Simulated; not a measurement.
# Al2Au: what the settings do to the optical spectrum

How far do the settings move the optical read-outs of Al2Au?

Main program and level: unnamed code; DFT, PBE, plane-wave PAW, default files, scalar-relativistic, independent-particle optical response without local fields.

Report form: the programs' logs are mostly left out.

## Step 1: Set-up

The structure is cubic, space group Fm-3m (No. 225). The conventional cell has a = 6.000 Å, b = 6.000 Å, c = 6.000 Å, α = 90.00°, β = 90.00°, γ = 90.00°. Au has 8 Al at 2.60 Å nearest. Al has 4 Au at 2.60 Å nearest. Farther neighbours are not listed.

Structure file:

```cif
data_structure
_symmetry_space_group_name_H-M 'P 1'
_symmetry_Int_Tables_number 1
_cell_length_a 4.2426
_cell_length_b 4.2426
_cell_length_c 4.2426
_cell_angle_alpha 60.000
_cell_angle_beta 60.000
_cell_angle_gamma 60.000
_cell_volume 54.00
loop_
_atom_site_label
_atom_site_type_symbol
_atom_site_fract_x
_atom_site_fract_y
_atom_site_fract_z
_atom_site_occupancy
Au1 Au 0.00000 0.00000 0.00000 1
Al2 Al 0.75000 0.75000 0.75000 1
Al3 Al 0.25000 0.25000 0.25000 1
```

## Step 2: Spectrum

The spectrum is a sum over vertical transitions between filled and empty bands at the fixed density, so many empty bands are needed.

input.yaml reads:

```yaml
crystal:
  lattice:
    - [0.0, 3.0, 3.0]
    - [3.0, 0.0, 3.0]
    - [3.0, 3.0, 0.0]
  atoms:
    - { symbol: Au, position: [0.0, 0.0, 0.0] }
    - { symbol: Al, position: [0.75, 0.75, 0.75] }
    - { symbol: Al, position: [0.25, 0.25, 0.25] }
kpoints:
  mp_grid: { grid: [9, 9, 9] }
scf:
  occupations: { method: fermi_dirac, width: 0.05 }
hamiltonian:
  xc: pbe
  pseudopotentials: { kind: paw }
output:
  optics:
    e_range: [0, 20]
    de: 0.05
    sigma: 0.1
    drude_damping: 0.05
    nscf_kmesh: { grid: [10, 10, 10] }
    bands: { spectra_wanted_up_to: 20 }
```

On the command line:

```console
> dft run input.yaml --threads 4 --pin off --max-ram 8192MiB --backend cpu --events-out ev --progress --plain --runs-dir out
```

The job ended after 16 s (4 threads of Intel Xeon Platinum 8488C (Sapphire Rapids), shared host; peak memory 1.1 GiB).

This step gave:

```
main peak of the optical conductivity above 1 eV, first axis : 3.375 eV
Drude plasma energy, first axis                              : 7.634 eV
bands summed                                                 : 44
spectra valid up to                                          : 30.50 eV
program's estimate of the k-sum error in Im epsilon          : 0.15 %
electrons in the f-sum                                       : 17.94
```

The Im ε, any direction has structure finer than the step of the table below, so its rows give means over 1 eV, whole bins alone (the curve runs from 0.3 to 20 eV). Peaks (eV: height): 2.8: 24.0.

The Im ε, any direction by photon energy; means over each step:

```csv
photon energy (eV),"Im ε, any direction"
1,12.9
2,4.08
3,20.6
4,10.5
5,5.65
6,3.86
7,2.35
8,2.00
9,2.72
10,1.88
11,1.80
12,1.58
13,1.26
14,1.01
15,0.878
16,0.709
17,0.644
18,0.672
19,0.597
```

## Step 3: Functional LDA

The cell stays as it is, so only the potential changes with the functional.

This step: DFT, LDA, plane-wave PAW, default files, scalar-relativistic, independent-particle optical response without local fields.

input.yaml: that of step 2 with these lines changed.

```diff
@@ -14,3 +14,3 @@
 hamiltonian:
-  xc: pbe
+  xc: lda
   pseudopotentials: { kind: paw }
```

Run time: 16 s. Hardware: 4 threads; peak memory 1.1 GiB; 60 s of CPU time.

Numbers from this step:

```
main peak of the optical conductivity above 1 eV, first axis : 3.322 eV
Drude plasma energy, first axis                              : 7.638 eV
spectra valid up to                                          : 30.38 eV
electrons in the f-sum                                       : 17.95
```

The Im ε has structure finer than the step of the table below, so its rows give means over 1 eV, whole bins alone (the curve runs from 0.3 to 20 eV). Peaks (eV: height): base run 2.8: 24.0; functional LDA 2.8: 24.4.

The runs together. The Im ε by photon energy; means over each step:

```csv
photon energy (eV),base run,functional LDA
1,12.9,13.2
2,4.08,4.62
3,20.6,21.1
4,10.5,10.1
5,5.65,5.53
6,3.86,3.81
7,2.35,2.32
8,2.00,2.04
9,2.72,2.75
10,1.88,1.83
11,1.80,1.79
12,1.58,1.58
13,1.26,1.25
14,1.01,1.01
15,0.878,0.872
16,0.709,0.706
17,0.644,0.652
18,0.672,0.672
19,0.597,0.591
```

The conductivity's main peak above 1 eV goes from 3.37 to 3.32 eV and the Drude plasma energy along the first axis hardly moves (7.634 to 7.638 eV), at about the same cost.

## Step 4: Functional r2SCAN

r2SCAN is a meta-GGA; through the kinetic-energy density it tends to open gaps somewhat over a GGA.

This step: DFT, r2SCAN, plane-wave PAW, default files, scalar-relativistic, independent-particle optical response without local fields.

input.yaml: that of step 3 with these lines changed.

```diff
@@ -14,3 +14,3 @@
 hamiltonian:
-  xc: lda
+  xc: r2scan
   pseudopotentials: { kind: paw }
```

Run time: 16 s. Hardware: 4 threads; peak memory 1.2 GiB.

This step gave:

* main peak of the optical conductivity above 1 eV, first axis: 3.221 eV
* Drude plasma energy, first axis: 7.725 eV
* spectra valid up to: 32.28 eV
* program's estimate of the k-sum error in Im epsilon: 0.4 %
* electrons in the f-sum: 19.00

The runs together. The Im ε by photon energy; read off at these points:

```csv
photon energy (eV),base run,functional r2SCAN
0.50,58.3,62.3
1.00,7.16,7.69
1.50,2.71,2.70
2.00,3.52,1.64
2.50,10.2,3.09
2.80,24.0,5.75
3.00,22.4,14.4
3.20,20.8,21.4
3.50,17.7,19.4
4.00,9.76,14.4
4.50,7.60,9.28
5.00,5.50,6.97
5.50,4.52,5.24
6.00,3.76,4.74
6.50,3.19,3.56
7.00,2.26,3.07
7.50,1.76,2.14
8.00,1.93,1.61
8.50,2.43,1.71
9.00,2.75,2.10
9.50,2.82,2.29
10.00,1.69,2.57
10.50,1.70,1.87
11.00,1.84,1.65
11.50,1.77,1.75
12.00,1.55,1.67
12.50,1.53,1.57
13.00,1.21,1.45
13.50,1.04,1.46
14.00,0.986,1.11
14.50,0.992,1.00
15.00,0.920,0.996
15.50,0.732,0.934
16.00,0.728,0.887
16.50,0.642,0.715
17.00,0.635,0.698
17.50,0.677,0.639
18.00,0.683,0.610
18.50,0.705,0.640
19.00,0.605,0.671
19.50,0.526,0.654
20.00,0.616,0.646
```

The conductivity's main peak above 1 eV goes from 3.37 to 3.22 eV and the Drude plasma energy along the first axis goes from 7.63 to 7.73 eV, at about the same cost.

## Step 5: Spin-orbit coupling

Spin-orbit coupling splits p, d and f bands, most on heavy atoms, and doubles the states to solve for.

This step: DFT, PBE, plane-wave PAW, default files, with spin-orbit coupling, independent-particle optical response without local fields.

input.yaml: that of step 4 with these lines changed.

```diff
@@ -14,4 +14,7 @@
 hamiltonian:
-  xc: r2scan
-  pseudopotentials: { kind: paw }
+  xc: pbe
+  pseudopotentials: { kind: paw_fr }
+magnetization:
+  noncollinear: true
+  spin_orbit: true
 output:
```

It took 44 s on 4 threads; peak memory 2.2 GiB; 2.8 min of CPU time.

Read-outs, printed or worked out from the files:

* main peak of the optical conductivity above 1 eV, first axis: 3.226 eV
* Drude plasma energy, first axis: 6.969 eV
* bands summed: 87
* spectra valid up to: 30.45 eV
* program's estimate of the k-sum error in Im epsilon: 0.77 %
* electrons in the f-sum: 17.83

The Im ε has structure finer than the step of the table below, so its rows give means over 1 eV, whole bins alone (the curve runs from 0.3 to 20 eV). Peaks (eV: height): base run 2.8: 24.0; spin-orbit coupling 0.6: 72.6, 3.1: 21.5.

The runs together. Table of Im ε by photon energy; means over each step:

```csv
photon energy (eV),base run,spin-orbit coupling
1,12.9,30.6
2,4.08,4.65
3,20.6,19.4
4,10.5,11.3
5,5.65,6.12
6,3.86,3.87
7,2.35,2.53
8,2.00,2.47
9,2.72,2.34
10,1.88,2.12
11,1.80,1.73
12,1.58,1.54
13,1.26,1.26
14,1.01,1.05
15,0.878,0.818
16,0.709,0.736
17,0.644,0.686
18,0.672,0.664
19,0.597,0.582
```

The conductivity's main peak above 1 eV goes from 3.37 to 3.23 eV and the Drude plasma energy along the first axis goes from 7.63 to 6.97 eV, at 2.8 times the base run's time.

## Step 6: The ladder

Times are for 4 threads of Intel Xeon Platinum 8488C (Sapphire Rapids), shared host. Results by setting:

```csv
no.,run,"Drude plasma energy, first axis (eV)","main peak of the optical conductivity above 1 eV, first axis (eV)",time,memory (GiB)
1,spectrum,7.634,3.375,16 s,1.1
2,functional LDA,7.638,3.322,16 s,1.1
3,functional r2SCAN,7.725,3.221,16 s,1.2
4,spin-orbit coupling,6.969,3.226,44 s,2.2
```

## Step 7: Results

| Item | Value |
| --- | --- |
| main peak of the optical conductivity above 1 eV, first axis | 3.37 eV |
| Drude plasma energy, first axis | 7.63 eV |

**Reading.** The Drude plasma energy along the first axis moves most in “spin-orbit coupling” (-9 %) and “functional r2SCAN” (+1 %). It changes by under 1 % in “functional LDA”. Along x the bare Drude plasma energy is 7.6 eV; Re ε first rises through zero at 2.03 eV, far lower, because interband transitions screen the carriers. Im ε is 3.6 there, so the loss peak at that energy is weak. Across the runs of step 6 the Drude plasma energy, first axis runs from 6.97 eV (spin-orbit coupling) to 7.73 eV (functional r2SCAN), while the wall time spans a factor of 2.8. In the base run ε includes the program's bounded estimate of what the bands above those summed add. The carriers' damping of 0.05 eV is typed, not computed; at 0.8 eV the carriers give 42 % of Im ε along the first axis; the rest comes from the sum over bands, which at low energy also holds close bands and the noise of the mesh. Spin-orbit coupling is left out of the base run although heavy atoms are present. The Fermi-Dirac width of 0.05 eV acts as an electron temperature of 580 K in the carriers' term.

[Logs are printed without paths, hosts, clocks, repeated set-up lines and the standing remarks that a program may print on its own settings, such as how far it seeks lower states.]

[Hosts, paths, dates, database ids (printed as entryN), source tags and the programs' standing remarks are cut or masked in the printed files.]
